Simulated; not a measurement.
# Mg_i (6-fold void) in MgH2 (Pbcn), charge 0

Wanted: the geometry of Mg_i (6-fold void) at charge 0 in MgH2 (Pbcn), and the states that it brings. We take a cell of 96 host atoms with 1 Mg put in.

Method: plane-wave PAW DFT, PBEsol; relaxation and single points of a defect supercell.

## (1) The starting structure

The cell holds 97 atoms: 33 Mg and 64 H. Cell: a = 8.952 Å, b = 10.787 Å, c = 9.789 Å, α = 90.0°, β = 90.0°, γ = 90.0°. It derives from MgH2 (space group Pbcn). Nearest the centre at fractional (0.255, 0.313, 0.118): Mg97 at 0.00 Å, H10 at 1.93 Å, H11 at 1.93 Å, H19 at 1.93 Å, H8 at 1.96 Å, H5 at 1.97 Å, H6 at 2.10 Å, Mg50 at 2.21 Å.

Known beforehand: the electronic dielectric constant, (4.23, 4.33, 4.34), and the static one, (11.82, 11.40, 11.83), from a response run on this crystal (DFPT, PBEsol) at that run's own cell.

The cell's shortest repeat is 9.0 Å.

## (2) Geometry, PBEsol

Each atom starts 0.05 Å or so off its site in a random direction. Forces are taken at one point at (¼, ¼, ¼).

q0.relax/input.yaml

```yaml
crystal:
  lattice:
    - [4.47603151, 0.0, 0.0]
    - [0.0, 5.39366888, 0.0]
    - [0.0, 0.0, 4.89464524]
  atoms:
    - { symbol: Mg, position: [0.5, 0.83046813, 0.75] }
    - { symbol: Mg, position: [0.0, 0.66953187, 0.25] }
    - { symbol: Mg, position: [0.5, 0.16953187, 0.25] }
    - { symbol: Mg, position: [0.0, 0.33046813, 0.75] }
    - { symbol: H, position: [0.72999586, 0.8939272, 0.42110026] }
    - { symbol: H, position: [0.22999586, 0.6060728, 0.57889974] }
    - { symbol: H, position: [0.77000414, 0.6060728, 0.92110026] }
    - { symbol: H, position: [0.27000414, 0.8939272, 0.07889974] }
    - { symbol: H, position: [0.72999586, 0.1060728, 0.92110026] }
    - { symbol: H, position: [0.22999586, 0.3939272, 0.07889974] }
    - { symbol: H, position: [0.77000414, 0.3939272, 0.42110026] }
    - { symbol: H, position: [0.27000414, 0.1060728, 0.57889974] }
  supercell: [2, 2, 2]
  defects:
    - { interstitial: { symbol: Mg, position: [0.255245, 0.312517, 0.117959] } }
basis:
  ecutwfc: 420
  xc_grid: 2
hamiltonian:
  xc: pbesol
kpoints:
  mp_grid: { grid: [1, 1, 1], shift: [0.25, 0.25, 0.25] }
scf:
  occupations: { method: fixed }
  max_iter: 80
output:
  forces: true
  charged_corrections: { epsilon: [4.23, 4.33, 4.34], static_epsilon: [11.82, 11.4, 11.83] }
relax:
  f_tol: 0.02
  max_steps: 80
  random_displacement: { amplitude: 0.05, seed: 1975 }
checkpoint:
  write: "../q0.relax.run"
  compress: false
  write_wavefunctions: true
  write_every: 100000
```

On the command line:

```sh
dft run input.yaml --threads 4 --pin off --max-ram 7536MiB --backend cpu --events-out ev --progress --plain --runs-dir out
```

Numbers of over 12 decimals in the logs are rounded to 6 here.

The program printed:

```text
[... repeated set-up lines and file paths are left out, and long positions are rounded to six places ...]
Engine: dft, aarch64-unknown-linux-gnu
Pseudopotentials: kind: paw
Pseudopotential: Mg, paw, valence charge 10, recommended cutoff 420 eV (normal), Mg.paw
Pseudopotential: H, paw, valence charge 1, recommended cutoff 420 eV (normal), H.paw
Functional definition: PBEsol
  exchange = pbesol_x
  correlation = pbesol_c
Crystal: 97 atoms, lattice volume = 945.341 Å³
Basis set: ecut = 420 eV, 18469 PW (Γ), exchange–correlation on 120×150×144 points (8 copies of the dense FFT grid, shifted against one another)
Bands: 294, of which v1, the nominal top of the filled ones, is band 197 counted from 1 (196 counted from 0)
Symmetry: 1 space group operations
k-points: 1
Non-local potential: Mg, projectors of the file, l = 0: 3, l = 1: 2, l = 2: 1
Non-local potential: H, projectors of the file, l = 0: 2, l = 1: 1
PAW form: soft (Blöchl's): semilocal exchange-correlation on the pseudo side does not see the compensation charge
PAW frozen core: Mg, regenerated for the run's functional, and the local potential with it (the file was generated under x = pbe(κ = 0.804, μ = 0.219515), c = pbe(β = 0.066725))
PAW one-centre angular grid: Mg, 110 points (default); XC on 64 Gauss nodes
PAW one-centre angular grid: H, 110 points (default); XC on 64 Gauss nodes
Initial density: superposition of atomic densities (neutral atoms: chi_scale 0, normalization atom), corrected by the library's trained network
Initial wavefunctions: pseudopotential atomic-orbital guess
Functional: x = pbesol(κ = 0.804, μ = 0.123457), c = pbesol(β = 0.046)
SCF iter   1: F=—  HF=-64110.228651 eV  |F-HF|=—  |Δ(HF+E_count)|=         —  Δρ=9.10e-3  dr2=8.63e-1  ethr=1.77e-3  ⟨swp⟩=6.0  Hψ=832  notcnv=0  defer=94
preconditioner: auto → Resta (q_TF=auto, 2.358 Å⁻¹)  ε∞=2.6  [insulator: Δε(μ)=0.274 eV  Ē_g=10.806 eV  n_scr=216 (ndim 8)  ℏωp=13.8 eV  f_vac=0.000  ε∞_Penn≈2.6]
SCF iter   2: F=—  HF=-64110.024807 eV  |F-HF|=—  |Δ(HF+E_count)|=   2.04e-1  Δρ=4.35e-3  dr2=1.67e-1  ethr=2.19e-4  ⟨swp⟩=3.0  Hψ=307  notcnv=0  defer=95
SCF iter   3: F=—  HF=-64109.986327 eV  |F-HF|=—  |Δ(HF+E_count)|=   3.85e-2  Δρ=1.08e-3  dr2=4.34e-2  ethr=4.23e-5  ⟨swp⟩=3.0  Hψ=272  notcnv=0  defer=95
SCF iter   4: F=—  HF=-64109.980957 eV  |F-HF|=—  |Δ(HF+E_count)|=   5.37e-3  Δρ=3.70e-4  dr2=2.76e-3  ethr=1.10e-5  ⟨swp⟩=4.0  Hψ=258  notcnv=0  defer=95
SCF iter   5: F=—  HF=-64109.980948 eV  |F-HF|=—  |Δ(HF+E_count)|=   8.68e-6  Δρ=1.50e-4  dr2=1.89e-4  ethr=7.00e-7  ⟨swp⟩=2.0  Hψ=297  notcnv=0  defer=95
SCF iter   6: F=—  HF=-64109.981028 eV  |F-HF|=—  |Δ(HF+E_count)|=   7.96e-5  Δρ=2.35e-5  dr2=1.12e-5  ethr=4.79e-8  ⟨swp⟩=2.0  Hψ=268  notcnv=0  defer=95
SCF iter   7: F=-64109.981029 eV  HF=-64109.981028 eV  |F-HF|=6.75e-8  |Δ(HF+E_count)|=   8.41e-7  Δρ=5.85e-6  dr2=4.58e-7  ethr=2.54e-9  ⟨swp⟩=6.0  Hψ=718  notcnv=0
SCF 1 converged in 7 iterations: F = -64109.981029 eV  dr2 = 4.58e-7
  greatest PAW one-centre occupation: 1.000 electrons in one spin orbital (limit 2), on the Mg atom at site 96 (counted from 0), in its partial waves of l = 1
relax step   1: F+E_penalty+E_count = -64109.98102853 eV  Δ(F+E_penalty+E_count) = +0.000e0 eV  max|allowed force component| = 4.194e0 eV/Å  Δτ_max = 0.0000 Å  (7 SCF iters, dr2 threshold 1.00e-5 eV, accepted)
[... the SCF cycles and remarks between the steps are left out from here to the last step ...]
relax step   2: F+E_penalty+E_count = -64112.33557708 eV  Δ(F+E_penalty+E_count) = -2.355e0 eV  max|allowed force component| = 1.934e0 eV/Å  Δτ_max = 0.1908 Å  (5 SCF iters, dr2 threshold 1.00e-4 eV, accepted)
relax step   3: F+E_penalty+E_count = -64113.10037051 eV  Δ(F+E_penalty+E_count) = -7.648e-1 eV  max|allowed force component| = 5.849e-1 eV/Å  Δτ_max = 0.2000 Å  (5 SCF iters, dr2 threshold 1.00e-4 eV, accepted)
relax step   4: F+E_penalty+E_count = -64113.21438926 eV  Δ(F+E_penalty+E_count) = -1.140e-1 eV  max|allowed force component| = 7.432e-2 eV/Å  Δτ_max = 0.1493 Å  (5 SCF iters, dr2 threshold 3.13e-5 eV, accepted)
relax step   5: F+E_penalty+E_count = -64113.22251121 eV  Δ(F+E_penalty+E_count) = -8.122e-3 eV  max|allowed force component| = 6.057e-2 eV/Å  Δτ_max = 0.2000 Å  (7 SCF iters, accepted)
relax step   6: F+E_penalty+E_count = -64113.23079521 eV  Δ(F+E_penalty+E_count) = -8.284e-3 eV  max|allowed force component| = 1.001e-1 eV/Å  Δτ_max = 0.2000 Å  (7 SCF iters, accepted)
relax step   7: F+E_penalty+E_count = -64113.25977336 eV  Δ(F+E_penalty+E_count) = -2.898e-2 eV  max|allowed force component| = 1.001e-1 eV/Å  Δτ_max = 0.2000 Å  (6 SCF iters, dr2 threshold 6.66e-6 eV, accepted)
relax step   8: F+E_penalty+E_count = -64113.27649495 eV  Δ(F+E_penalty+E_count) = -1.672e-2 eV  max|allowed force component| = 2.309e-1 eV/Å  Δτ_max = 0.1974 Å  (5 SCF iters, dr2 threshold 1.00e-5 eV, accepted)
relax step   9: F+E_penalty+E_count = -64113.32014676 eV  Δ(F+E_penalty+E_count) = -4.365e-2 eV  max|allowed force component| = 2.003e-1 eV/Å  Δτ_max = 0.0906 Å  (5 SCF iters, dr2 threshold 5.33e-5 eV, accepted)
relax step  10: F+E_penalty+E_count = -64113.42633390 eV  Δ(F+E_penalty+E_count) = -1.062e-1 eV  max|allowed force component| = 9.301e-2 eV/Å  Δτ_max = 0.1921 Å  (5 SCF iters, dr2 threshold 3.02e-5 eV, accepted)
relax step  11: F+E_penalty+E_count = -64113.44366386 eV  Δ(F+E_penalty+E_count) = -1.733e-2 eV  max|allowed force component| = 4.537e-1 eV/Å  Δτ_max = 0.1931 Å  (6 SCF iters, dr2 threshold 1.87e-6 eV, accepted)
relax step  12: F+E_penalty+E_count = -64113.48427134 eV  Δ(F+E_penalty+E_count) = -4.061e-2 eV  max|allowed force component| = 2.859e-1 eV/Å  Δτ_max = 0.1202 Å  (4 SCF iters, dr2 threshold 4.44e-5 eV, accepted)
relax step  13: F+E_penalty+E_count = -64113.44147949 eV  Δ(F+E_penalty+E_count) = +4.279e-2 eV  max|allowed force component| = 1.594e-1 eV/Å  Δτ_max = 0.2000 Å  (5 SCF iters, dr2 threshold 3.25e-5 eV, rejected (line search))
relax step  14: F+E_penalty+E_count = -64113.50477965 eV  Δ(F+E_penalty+E_count) = -2.051e-2 eV  max|allowed force component| = 4.962e-2 eV/Å  Δτ_max = 0.0890 Å  (6 SCF iters, accepted)
relax step  15: F+E_penalty+E_count = -64113.50675018 eV  Δ(F+E_penalty+E_count) = -1.971e-3 eV  max|allowed force component| = 6.702e-2 eV/Å  Δτ_max = 0.1000 Å  (6 SCF iters, accepted)
relax step  16: F+E_penalty+E_count = -64113.51210048 eV  Δ(F+E_penalty+E_count) = -5.350e-3 eV  max|allowed force component| = 4.670e-2 eV/Å  Δτ_max = 0.0198 Å  (5 SCF iters, accepted)
relax step  17: F+E_penalty+E_count = -64113.52092125 eV  Δ(F+E_penalty+E_count) = -8.821e-3 eV  max|allowed force component| = 9.589e-2 eV/Å  Δτ_max = 0.2000 Å  (5 SCF iters, dr2 threshold 1.06e-6 eV, accepted)
relax step  18: F+E_penalty+E_count = -64113.53800627 eV  Δ(F+E_penalty+E_count) = -1.709e-2 eV  max|allowed force component| = 1.395e-1 eV/Å  Δτ_max = 0.1975 Å  (5 SCF iters, dr2 threshold 4.46e-6 eV, accepted)
relax step  19: F+E_penalty+E_count = -64113.54400086 eV  Δ(F+E_penalty+E_count) = -5.995e-3 eV  max|allowed force component| = 3.214e-1 eV/Å  Δτ_max = 0.1986 Å  (5 SCF iters, dr2 threshold 1.95e-5 eV, accepted)
relax step  20: F+E_penalty+E_count = -64113.60872681 eV  Δ(F+E_penalty+E_count) = -6.473e-2 eV  max|allowed force component| = 1.156e-1 eV/Å  Δτ_max = 0.2000 Å  (4 SCF iters, dr2 threshold 1.00e-4 eV, accepted)
relax step  21: F+E_penalty+E_count = -64113.66348729 eV  Δ(F+E_penalty+E_count) = -5.476e-2 eV  max|allowed force component| = 1.783e-1 eV/Å  Δτ_max = 0.2000 Å  (5 SCF iters, dr2 threshold 1.73e-6 eV, accepted)
relax step  22: F+E_penalty+E_count = -64113.71525676 eV  Δ(F+E_penalty+E_count) = -5.177e-2 eV  max|allowed force component| = 2.358e-1 eV/Å  Δτ_max = 0.1946 Å  (5 SCF iters, dr2 threshold 4.11e-6 eV, accepted)
relax step  23: F+E_penalty+E_count = -64113.79280173 eV  Δ(F+E_penalty+E_count) = -7.754e-2 eV  max|allowed force component| = 1.516e-1 eV/Å  Δτ_max = 0.1949 Å  (4 SCF iters, dr2 threshold 5.56e-5 eV, accepted)
relax step  24: F+E_penalty+E_count = -64113.84042312 eV  Δ(F+E_penalty+E_count) = -4.762e-2 eV  max|allowed force component| = 7.696e-2 eV/Å  Δτ_max = 0.1961 Å  (5 SCF iters, dr2 threshold 9.49e-6 eV, accepted)
relax step  25: F+E_penalty+E_count = -64113.88853008 eV  Δ(F+E_penalty+E_count) = -4.811e-2 eV  max|allowed force component| = 8.281e-2 eV/Å  Δτ_max = 0.2000 Å  (5 SCF iters, dr2 threshold 1.53e-6 eV, accepted)
relax step  26: F+E_penalty+E_count = -64113.89602302 eV  Δ(F+E_penalty+E_count) = -7.493e-3 eV  max|allowed force component| = 1.149e-1 eV/Å  Δτ_max = 0.1978 Å  (5 SCF iters, dr2 threshold 1.77e-6 eV, accepted)
relax step  27: F+E_penalty+E_count = -64113.91417164 eV  Δ(F+E_penalty+E_count) = -1.815e-2 eV  max|allowed force component| = 8.076e-2 eV/Å  Δτ_max = 0.1146 Å  (5 SCF iters, dr2 threshold 1.32e-5 eV, accepted)
relax step  28: F+E_penalty+E_count = -64113.91792597 eV  Δ(F+E_penalty+E_count) = -3.754e-3 eV  max|allowed force component| = 7.709e-2 eV/Å  Δτ_max = 0.0406 Å  (5 SCF iters, dr2 threshold 3.22e-6 eV, accepted)
relax step  29: F+E_penalty+E_count = -64113.91579522 eV  Δ(F+E_penalty+E_count) = +2.131e-3 eV  max|allowed force component| = 7.097e-2 eV/Å  Δτ_max = 0.0490 Å  (5 SCF iters, dr2 threshold 2.93e-6 eV, rejected (line search))
SCF iter   1: F=—  HF=-64113.923611 eV  |F-HF|=—  |Δ(HF+E_count)|=         —  Δρ=8.94e-4  dr2=8.49e-3  ethr=1.91e-5  ⟨swp⟩=5.0  Hψ=436  notcnv=0  defer=95
SCF iter   2: F=—  HF=-64113.921894 eV  |F-HF|=—  |Δ(HF+E_count)|=   1.72e-3  Δρ=4.58e-4  dr2=1.75e-3  ethr=2.16e-6  ⟨swp⟩=2.0  Hψ=303  notcnv=0  defer=95
SCF iter   3: F=—  HF=-64113.921484 eV  |F-HF|=—  |Δ(HF+E_count)|=   4.10e-4  Δρ=5.30e-5  dr2=2.78e-5  ethr=4.45e-7  ⟨swp⟩=2.0  Hψ=338  notcnv=0  defer=93
SCF iter   4: F=—  HF=-64113.921342 eV  |F-HF|=—  |Δ(HF+E_count)|=   1.42e-4  Δρ=8.06e-6  dr2=5.33e-7  ethr=7.06e-9  ⟨swp⟩=2.0  Hψ=339  notcnv=0  defer=91
SCF iter   5: F=-64113.921342 eV  HF=-64113.921342 eV  |F-HF|=8.73e-10  |Δ(HF+E_count)|=   1.53e-7  Δρ=1.95e-6  dr2=2.92e-8  ethr=2.54e-11  ⟨swp⟩=4.0  Hψ=884  notcnv=0
SCF 30 converged in 5 iterations: F = -64113.921342 eV  dr2 = 2.92e-8
relax step  30: F+E_penalty+E_count = -64113.92134184 eV  Δ(F+E_penalty+E_count) = -3.416e-3 eV  max|allowed force component| = 7.664e-3 eV/Å  Δτ_max = 0.0219 Å  (5 SCF iters, accepted)
NSCF: frozen V_eff on 1 k-points
the band table was solved once a step of the walk had ended and its energy, with any forces and stress, was formed, with the checks that follow a solve (1334 applications of the Hamiltonian). They found nothing against the state; [...]
SCF converged after 5 iterations
Free energy (F): -64113.921342 eV
Harris-Foulkes:  -64113.921342 eV  (|F-HF|=8.73e-10)
Internal energy: -64113.921342 eV  (E = F + TS)
E sigma→0 (E₀):  -64113.921342 eV
Fermi energy:    4.570677 eV
--- Per-component energies (eV) ---
  E_band       = -12151.763163
  E_kinetic    = 3394.464202
  E_local      = -55988.109239  (includes V_loc(G=0)·N_el)
  E_nonlocal   = 3251.908640
  E_hartree    = 20041.758987
  E_xc         = -1528.565588
  E_vxc        = -1986.870913  (∫ρ·V_xc dr)
  E_paw        = -9302.769346  (= ΣΔE_a)
  E_vpaw       = -906.597817  (= ΣTr[D̂ρ^β])
  E_aug_tail   = -0.078439  (compensation charges beyond the density's cutoff)
  E_ewald      = -23984.473015
  E_core_change = 1.942455  (= ΣΔE_core)
  E_smearing   = -0.000000  (= −TS)
  E_closure    = 0.000000  (closes the sum)
  Σ components = -64113.921342   (vs F -64113.921342, Δ=0.00e0)
--- Forces (eV/Å), atoms counted from 1 ---
  atom   1  Mg     0.00185524    -0.00529338     0.00186293
  atom   2  Mg    -0.00415787    -0.00029100    -0.00104172
  atom   3  Mg     0.00033948    -0.00127187     0.00094917
  [... 1 atom left out ...]
  atom   5  H     -0.00364695    -0.00159712    -0.00307583
  atom   6  H     -0.00426584     0.00407775     0.00057268
  [... 1 atom left out ...]
  atom   8  H     -0.00079970     0.00168387     0.00508195
  [... 1 atom left out ...]
  atom  10  H      0.00056713     0.00030412    -0.00052993
  atom  11  H      0.00410497    -0.00193781    -0.00414317
  [... 7 atoms left out ...]
  atom  19  H     -0.00204775    -0.00324276     0.00428143
  [... 30 atoms left out ...]
  atom  50  Mg     0.00766384     0.00246196    -0.00535066
  [... 46 atoms left out ...]
  atom  97  Mg     0.00545838     0.00233643     0.00104388
  max |Σ_I F_I| component: 4.69e-5 eV/Å
--- Band table (eV) ---
  k-point 0: bands = ["-71.0718", "-71.0337", "-71.0261", "-70.9818", [... 286 left out ...] "13.3417", "13.5167", "13.5738", "13.6330"]
--- Relaxed structure (30 steps of the walk, 28 accepted, 0 SCFs on fresh bases) ---
  F+E_penalty+E_count = -64113.92134184 eV   max|allowed force component| = 7.664e-3 eV/Å
  atoms:
    - { symbol: Mg, position: [0.254885, 0.426092, 0.391893] }
    - { symbol: Mg, position: [-0.072265, 0.360020, 0.126679] }
    - { symbol: Mg, position: [0.253435, 0.050208, 0.126891] }
    [... 1 atom left out ...]
    - { symbol: H, position: [0.375721, 0.431674, 0.207581] }
    - { symbol: H, position: [0.122476, 0.315201, 0.285941] }
    [... 1 atom left out ...]
    - { symbol: H, position: [0.145018, 0.438837, 0.049158] }
    [... 1 atom left out ...]
    - { symbol: H, position: [0.129957, 0.182583, 0.050184] }
    - { symbol: H, position: [0.364991, 0.183757, 0.216306] }
    [... 7 atoms left out ...]
    - { symbol: H, position: [0.383332, 0.314351, 0.973103] }
    [... 30 atoms left out ...]
    - { symbol: Mg, position: [0.569782, 0.344620, 0.118118] }
    [... 46 atoms left out ...]
    - { symbol: Mg, position: [0.250288, 0.306274, 0.130060] }
```

Run time: 4.3 min. Hardware: 4 threads of Arm Neoverse V1, shared host; peak memory 1.7 GiB; 16 min of CPU time.

Step by step (22 of 30):

| step | energy less that of the first step (eV) | largest force component (eV/Å) |
| --- | --- | --- |
| 1 | 0.0000 | 4.1936 |
| 2 | -2.3545 | 1.9338 |
| 4 | -3.2334 | 0.0743 |
| 5 | -3.2415 | 0.0606 |
| 7 | -3.2787 | 0.1001 |
| 8 | -3.2955 | 0.2309 |
| 9 | -3.3391 | 0.2003 |
| 11 | -3.4626 | 0.4537 |
| 12 | -3.5032 | 0.2859 |
| 13 | -3.4604 | 0.1594 |
| 15 | -3.5257 | 0.0670 |
| 16 | -3.5311 | 0.0467 |
| 18 | -3.5570 | 0.1395 |
| 19 | -3.5630 | 0.3214 |
| 20 | -3.6277 | 0.1156 |
| 22 | -3.7342 | 0.2358 |
| 23 | -3.8118 | 0.1516 |
| 24 | -3.8594 | 0.0770 |
| 26 | -3.9150 | 0.1149 |
| 27 | -3.9331 | 0.0808 |
| 29 | -3.9348 | 0.0710 |
| 30 | -3.9403 | 0.0077 |

Relaxation steps 13, 29 were tried and not accepted.

The atoms that moved most (Å, from the sites as typed, ahead of the random displacement, the mean shift of all atoms taken out):

| atom | dx | dy | dz | length |
| --- | --- | --- | --- | --- |
| H53 | -1.059 | -1.670 | -1.737 | 2.632 |
| H67 | 0.611 | 0.335 | -0.289 | 0.754 |
| Mg2 | -0.649 | 0.274 | 0.015 | 0.705 |
| H58 | -0.523 | -0.351 | 0.248 | 0.676 |
| Mg50 | 0.623 | 0.108 | -0.069 | 0.636 |
| H56 | -0.237 | 0.440 | -0.210 | 0.542 |
| Mg3 | 0.029 | -0.371 | 0.017 | 0.372 |
| H18 | 0.226 | -0.081 | -0.151 | 0.283 |

The largest force component ends at 0.0077 eV/Å, within the tolerance of 0.02 eV/Å. The energy fell by 3.94 eV, counted from the randomly displaced start.

Neighbours of Mg97 at the end:

| atom | distance (Å) |
| --- | --- |
| H11 | 1.875 |
| H10 | 1.885 |
| H8 | 1.887 |
| H6 | 1.910 |
| H5 | 1.915 |
| H19 | 1.946 |
| Mg3 | 2.763 |
| Mg1 | 2.871 |
| Mg50 | 2.892 |
| Mg13 | 2.899 |

(Continued in part 2 of 2.)

[Logs are printed without paths, hosts, clocks, repeated set-up lines and the standing remarks that a program may print on its own settings, such as how far it seeks lower states.]

[Hosts, paths, dates, database ids (printed as entryN), source tags and the programs' standing remarks are cut or masked in the printed files.]

[A defect's name tells the site on which it was built; relaxed atoms can leave that site.]

[For some hosts the program warned that the k-mesh of the response run may be too coarse for force constants and the static dielectric constant; such warnings are not shown here.]
